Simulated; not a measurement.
# Collinear magnetic orders of EuMn2As2, part 2 of 2

Wanted: the moments of EuMn2As2 and the energy of each order that was tried.

Plane-wave spin-polarised DFT; first run at PBE with U = 6 eV on Eu f; each input names its own settings.

So far, largest site moment (μB): 6.86 in steps 2, 3 and 4.

In doubt: couplings from runs with rigid moments are approximate, which bears on exchange couplings and what follows from them.

### Step 5. Run 4 (antiferro q=(0,0,1/2) +−−++−)

Level of this step: PBE with U = 6 eV on Eu f; plane-wave spin-polarised DFT, collinear, PAW, self-consistent single point; PAW set soft_1.

The density is converged from the given moments; the state reached depends on that start.

This order needs a doubled cell of 10 atoms.

This run holds the same structure in another cell (b 8.030 → 4.015 Å, c 7.125 → 14.249 Å).

The input, input.yaml:

```yaml
crystal:
  lattice:
    - [4.014804645, 0.0, 0.0]
    - [-2.0074023225, 3.4769228138, 0.0]
    - [0.0, 0.0, 14.249484]
  atoms:
    - { symbol: Eu, position: [0.0, 0.0, 0.0], spin: 7.0 }
    - { symbol: Eu, position: [0.0, 0.0, 0.5], spin: -7.0 }
    - { symbol: Mn, position: [0.66666667, 0.33333333, 0.1928395], spin: -3.5 }
    - { symbol: Mn, position: [0.66666667, 0.33333333, 0.6928395], spin: 3.5 }
    - { symbol: Mn, position: [0.33333333, 0.66666667, 0.3071605], spin: 3.5 }
    - { symbol: Mn, position: [0.33333333, 0.66666667, 0.8071605], spin: -3.5 }
    - { symbol: As, position: [0.66666667, 0.33333333, 0.3624215] }
    - { symbol: As, position: [0.66666667, 0.33333333, 0.8624215] }
    - { symbol: As, position: [0.33333333, 0.66666667, 0.1375785] }
    - { symbol: As, position: [0.33333333, 0.66666667, 0.6375785] }
magnetization:
  spin_polarized: true
kpoints:
  mp_grid: { grid: [10, 10, 3] }
hamiltonian:
  xc: pbe
  hubbard:
    sites: [{ species: Eu, l: f, u_eff: 6.0 }]
    projectors: ortho-atomic
  pseudopotentials: { kind: paw, paw: { folder: soft_1 } }
scf:
  occupations: { method: fermi_dirac, width: 0.05 }
  lower_state_search: "off"
checkpoint:
  write: ground.run
  compress: false
  write_wavefunctions: false
  write_every: 100000
```

On the command line:

```sh
> dft run input.yaml --threads 4 --pin off --max-ram 8192MiB --backend cpu --events-out ev --progress --plain --runs-dir out
```

Numbers of over 12 decimals in the logs are rounded to 6 here.

Output:

```text
[...]
Crystal: 10 atoms, lattice volume = 198.911 Å³
Basis set: ecut = 420 eV, 3899 PW (Γ)
Bands: 110, of which v1, the nominal top of the filled ones, is band 77 counted from 1 (76 counted from 0)
Symmetry: 12 space group operations
[...]
k-points: 36 of 300
[...]
Starting moments: Σ|m| = 28 μB on 6 of 10 sites
[...]
Free energy (F): -52558.705703 eV
[...]
Internal energy: -52558.667619 eV  (E = F + TS)
E sigma→0 (E₀):  -52558.686661 eV
Entropy (-TS):   -0.038084 eV (-3.808 meV/atom)
Fermi energy:    12.387756 eV
[...]
Occupation matrices written to <dir>
[key lines of the parts left out:]
SCF converged after 18 iterations
Magnetization: 0.0000 μB (77.0000 up, 77.0000 down)
```

It took 40 s on 4 threads of Arm Neoverse N1, shared host; peak memory 1.6 GiB.

The run ends antiferromagnetic, with moments up to 6.87 μB, 78.3 meV an atom below the first run in free energy.

### Step 6. Run 5 (antiferro q=(0,1/2,0) +−−++−)

This order needs a doubled cell of 10 atoms.

input.yaml, the sections that differ from step 5:

```yaml
crystal:
  lattice:
    - [4.014804645, 0.0, 0.0]
    - [-4.014804645, 6.9538456276, 0.0]
    - [0.0, 0.0, 7.124742]
  atoms:
    - { symbol: Eu, position: [0.0, 0.0, 0.0], spin: 7.0 }
    - { symbol: Eu, position: [0.0, 0.5, 0.0], spin: -7.0 }
    - { symbol: Mn, position: [0.66666667, 0.166666665, 0.385679], spin: -3.5 }
    - { symbol: Mn, position: [0.66666667, 0.666666665, 0.385679], spin: 3.5 }
    - { symbol: Mn, position: [0.33333333, 0.333333335, 0.614321], spin: 3.5 }
    - { symbol: Mn, position: [0.33333333, 0.833333335, 0.614321], spin: -3.5 }
    - { symbol: As, position: [0.66666667, 0.166666665, 0.724843] }
    - { symbol: As, position: [0.66666667, 0.666666665, 0.724843] }
    - { symbol: As, position: [0.33333333, 0.333333335, 0.275157] }
    - { symbol: As, position: [0.33333333, 0.833333335, 0.275157] }
kpoints:
  mp_grid: { grid: [10, 5, 6] }
# magnetization, hamiltonian, scf, checkpoint: as in step 5
```

Output:

```text
[...]
Crystal: 10 atoms, lattice volume = 198.911 Å³
Basis set: ecut = 420 eV, 3901 PW (Γ)
Bands: 110, of which v1, the nominal top of the filled ones, is band 77 counted from 1 (76 counted from 0)
Symmetry: 4 space group operations
[...]
k-points: 96 of 300
[...]
Starting moments: Σ|m| = 28 μB on 6 of 10 sites
[...]
Free energy (F): -52558.345845 eV
[...]
Internal energy: -52558.305578 eV  (E = F + TS)
E sigma→0 (E₀):  -52558.325712 eV
Entropy (-TS):   -0.040267 eV (-4.027 meV/atom)
Fermi energy:    12.320557 eV
[...]
Occupation matrices written to <dir>
[key lines of the parts left out:]
SCF converged after 21 iterations
Magnetization: 0.0000 μB (77.0000 up, 77.0000 down)
```

Run time: 1.9 min. Hardware: 4 threads; peak memory 3.1 GiB.

The run ends antiferromagnetic, with moments up to 6.86 μB, 42.3 meV an atom below the first run in free energy.

### Step 7. Energies of the orders

Lowest of the starts tried; no proof of the ground state. Ranking, by row:

```
                 typed order        final state  order kept  energy over the lowest (meV an atom)  energy (meV a magnetic atom)  largest moment (μB)  net moment (μB a cell)  atoms
antiferro q=(0,0,1/2) +--++-  antiferromagnetic         yes                                     0                             0                6.869                       0     10
antiferro q=(0,1/2,0) +--++-  antiferromagnetic         yes                                 35.99                         59.98                6.861                       0     10
antiferro q=(0,1/2,0) +-+--+  antiferromagnetic         yes                                 39.04                         65.06                 6.86                       0     10
antiferro q=(0,1/2,0) +-+-+-  antiferromagnetic         yes                                 68.22                         113.7                6.858                       0     10
                   ferro +++      ferromagnetic         yes                                 78.33                         130.6                 6.86                   12.34      5
```

### Step 8. Against a Heisenberg model

Couplings from a run on the lowest state (rigid moments), the nearest shells, then any above a tenth of the largest J:

```
 pair  distance (Å)  mean J (meV)  range within the shell (meV)
Mn–Mn          2.83         -45.5                             0
Eu–Mn          3.59         -1.62                             0
Eu–Eu          4.01         0.781                             0
Mn–Mn          4.01         -6.06                             0
Mn–Mn          4.91         -2.07                             0
Eu–Mn          4.95          1.60                             0
Eu–Mn          5.39          1.14                             0
Mn–Mn          5.96         0.226                             0
```

With E = −Σ J e·e over ordered pairs, summed pair by pair out to 8.03 Å, the orders cost (meV a magnetic atom):

```
                 typed order  self-consistent  from the couplings
antiferro q=(0,0,1/2) +--++-              0.0                 0.0
antiferro q=(0,1/2,0) +--++-             60.0                34.0
antiferro q=(0,1/2,0) +-+--+             65.1                42.0
antiferro q=(0,1/2,0) +-+-+-            113.7                86.3
                   ferro +++            130.6               201.5
```

### Step 9. What came out

| Item | Value |
| --- | --- |
| lowest state found | antiferromagnetic (typed antiferro q=(0,0,1/2) +−−++−) |
| largest site moment in that state | 6.87 μB |
| net moment a cell in that state | 0 μB |
| next state | antiferromagnetic, 60.0 meV a magnetic atom higher |

**Reading.** Of the runs that finished, the antiferromagnetic state from the start «antiferro q=(0,0,1/2) +−−++−» lies lowest, with moments up to 6.87 μB, 60 meV a magnetic atom below the next, another antiferromagnetic state. The couplings rank the orders as the self-consistent runs do; the largest miss is 70.9 meV, on an order at 131 meV.

What this leaves open: Only free energies at a smearing of 0.05 eV are compared; with states at the Fermi level the differences shift at zero width. Only 5 distinct end states were reached, which is no proof of the ground state: further patterns and wavevectors are not in the ranking. The cell is a computed entry of a database, at its computed volume; whether it is the phase that this substance takes at low temperature was not checked, so the results belong to this structure alone. The program's own search for lower states was off in the run that this rests on. The 4f shell is half filled, so it carries no orbital moment to first order.

[Logs and program files are shortened in this print: banners, set-up blocks, solver, clock and traceback lines can be left out without a mark of their own.]

[Logs are printed without paths, hosts, clocks, repeated set-up lines and the standing remarks that a program may print on its own settings, such as how far it seeks lower states.]

[Hosts, paths, dates, database ids (printed as entryN), source tags and the programs' standing remarks are cut or masked in the printed files.]

[Where a cell is said to come from a database of computed structures, the database is the Materials Project.]
